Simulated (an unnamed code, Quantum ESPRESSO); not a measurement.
# KF (Pm-3m): faulty phonon inputs

Aim: a sound run on KF (Pm-3m), then inputs with one fault each.

Calculated with Quantum ESPRESSO 7.5; DFT LDA, scalar-relativistic, plane waves, JTH PAW pseudopotentials.

This is a report of a sequence of runs, with most program output left out.

## 1. The structure

The structure is cubic, space group Pm-3m (No. 221). The conventional cell has a = 3.081 Å, b = 3.081 Å, c = 3.081 Å, α = 90.00°, β = 90.00°, γ = 90.00°. Nearest to K lie 8 F at 2.67 Å. Nearest to F lie 8 K at 2.67 Å. Farther neighbours and most contacts between anions are not listed.

Structure file:

```cif
data_structure
_symmetry_space_group_name_H-M 'P 1'
_symmetry_Int_Tables_number 1
_cell_length_a 3.0814
_cell_length_b 3.0814
_cell_length_c 3.0814
_cell_angle_alpha 90.000
_cell_angle_beta 90.000
_cell_angle_gamma 90.000
_cell_volume 29.26
loop_
_atom_site_label
_atom_site_type_symbol
_atom_site_fract_x
_atom_site_fract_y
_atom_site_fract_z
_atom_site_occupancy
K1 K 0.00000 0.00000 0.00000 1
F2 F 0.50000 0.50000 0.50000 1
```

## 2. Self-consistent run for the response

Perturbation theory inherits every error of the wavefunctions, so the threshold is set near the limit of the arithmetic. With a gap, occupations are fixed, which also allows the response to an electric field.

Contents of scf.in:

```
&control
   calculation = 'scf'
   prefix = 'x'
   outdir = './tmp'
   pseudo_dir = './pseudo'
   tprnfor = .true.
   tstress = .true.
/
&system
   ibrav = 1
   celldm(1) = 5.82293978
   nat = 2
   ntyp = 2
   ecutwfc = 50.0
   ecutrho = 250.0
   occupations = 'fixed'
   nbnd = 10
/
&electrons
   conv_thr = 1.0d-12
   mixing_beta = 0.7
   electron_maxstep = 100
/
ATOMIC_SPECIES
 K      39.0983  K.upf
 F      18.9984  F.upf
ATOMIC_POSITIONS crystal
 K      0.000000000   0.000000000   0.000000000
 F      0.500000000   0.500000000   0.500000000
K_POINTS automatic
 8 8 8 0 0 0
```

Run with:

```sh
> OMP_NUM_THREADS=1 mpirun -n 2 pw.x -nk 2 -in scf.in > scf.out
```

Elapsed: 5.6 s, on 2 MPI ranks of Arm Neoverse V2, shared host.

Read from the output:

```
volume per atom   : 14.63 Å³
pressure          : 0.1830 GPa
gap on the k-mesh : 7.222 eV
```

The cell stands at 0.18 GPa, close enough for phonons.

## 3. Phonons on a q mesh

Linear response treats each wavevector in the unit cell, with no supercell; the 4×4×4 mesh fixes the range of the force constants to be had.

Contents of ph.in:

```
phonons
&inputph
   prefix = 'x'
   outdir = './tmp'
   fildyn = 'x.dyn'
   tr2_ph = 1.0d-18
   epsil = .true.
   ldisp = .true.
   nq1 = 4
   nq2 = 4
   nq3 = 4
/
```

Run with:

```sh
> OMP_NUM_THREADS=1 mpirun -n 2 ph.x -nk 2 -in ph.in > ph.out
```

It took 25 min on 2 MPI ranks; 51 min of CPU time.

This step gave:

```yaml
miss_of_the_charge_sum_rule: 0.001140 e
largest_acoustic_frequency_at_the_zone_centre_before_the_sum_rule: 3.67 cm⁻¹
highest_optical_zone_centre_mode_no_lo_to_term: 187.4 cm⁻¹
lowest_optical_zone_centre_mode: 187.4 cm⁻¹
mean_high_frequency_dielectric_constant: 2.309
largest_born_charge_in_size_third_of_the_trace: 1.193 e
lowest_mode_on_the_q_mesh_acoustic_ones_at_the_zone_centre_apart: 59.42 cm⁻¹
```

Frequencies (cm⁻¹) at each irreducible wavevector; negative means imaginary. Frequencies by wavevector:

```tsv
q (fractions)	star	mode 1	mode 2	mode 3	mode 4	mode 5	mode 6
0 0 0	1	3.67	3.67	3.67	187.4	187.4	187.4
0 0 0.25	6	59.42	59.42	153.5	176.2	176.2	327.9
0 0 -0.5	3	91.06	91.06	160.5	160.5	238	298.4
0 0.25 0.25	12	69.53	132.2	165.7	168.5	213.8	284.5
0 0.25 -0.5	12	82.43	152.6	154.4	196.2	219.9	264.5
0 -0.5 -0.5	3	72.8	144.2	184.5	184.5	236.9	236.9
0.25 0.25 0.25	8	136.3	136.3	169.2	207.3	207.3	252.2
0.25 0.25 -0.5	12	140.5	150.9	190.1	200.5	207.9	247.7
0.25 -0.5 -0.5	6	137.1	181.2	181.2	197.8	234.7	234.7
-0.5 -0.5 -0.5	1	176.7	176.7	176.7	233.4	233.4	233.4
```

Optical modes; normalised displacements of the dynamical-matrix file. The modes at Γ (shares of kinetic energy by element, %):

```tsv
mode	frequency (cm⁻¹)	symmetry	K %	F %
1	187.4	T1u	33	67
2	187.4	T1u	33	67
3	187.4	T1u	33	67
```

Displacements in mode 3 (187.4 cm⁻¹), the largest set to 1:
```
K1  -0.17 -0.49  0.00
F2   0.34  1.00  0.00
```

Born charge (rows field, columns displacement), before the sum rule (e), principal values of the symmetric part by kind of site:

```tsv
atom	atoms with these values	low	middle	high	mean
K1	1	1.19	1.19	1.19	1.19
F2	1	-1.19	-1.19	-1.19	-1.19
```

In full for F2:

```
-1.19  0.00  0.00
 0.00 -1.19  0.00
 0.00  0.00 -1.19
```

High-frequency dielectric tensor:

```
2.31 0.00 0.00
0.00 2.31 0.00
0.00 0.00 2.31
```

The acoustic modes at Γ come out as far as 3.7 cm⁻¹ from zero, where they should vanish, a small numerical error; the Born charges miss their sum rule by 0.0011 e, which is good.

## 4. Ground state: a ground state far from converged

A fault is put into the input on purpose.

Changes to scf.in since step 2:

```diff
@@ -19,5 +19,5 @@
 &electrons
-   conv_thr = 1.0d-12
+   conv_thr = 0.001
    mixing_beta = 0.7
-   electron_maxstep = 100
+   electron_maxstep = 60
 /
```

Run with:

```sh
> OMP_NUM_THREADS=1 mpirun -n 2 pw.x -nk 2 -in scf.in > scf.out
```

Wall time 3.1 s (2 MPI ranks).

The program raised no error, yet the settings are not those of a careful run.

The fault: a ground state far from converged; the pressure is 3.236 GPa against 0.1830 GPa in the sound run.

Errors of the wavefunctions pass into the response; the ground state has to be converged as tightly as in the sound run.

## 5. Outcome

| Quantity | Value |
| --- | --- |
| A ground state far from converged (pw.x) | ran to the end; the pressure is 3.236 GPa against 0.1830 GPa in the sound run |

In words: It runs on without an error for a ground state far from converged; there the results, not the exit status, have to be read.

[Host names and launcher messages were left out of these logs when they were recorded.]

[Logs are printed without paths, hosts, clocks, repeated set-up lines and the standing remarks that a program may print on its own settings, such as how far it seeks lower states.]

[Hosts, paths, dates, database ids (printed as entryN), source tags and the programs' standing remarks are cut or masked in the printed files.]
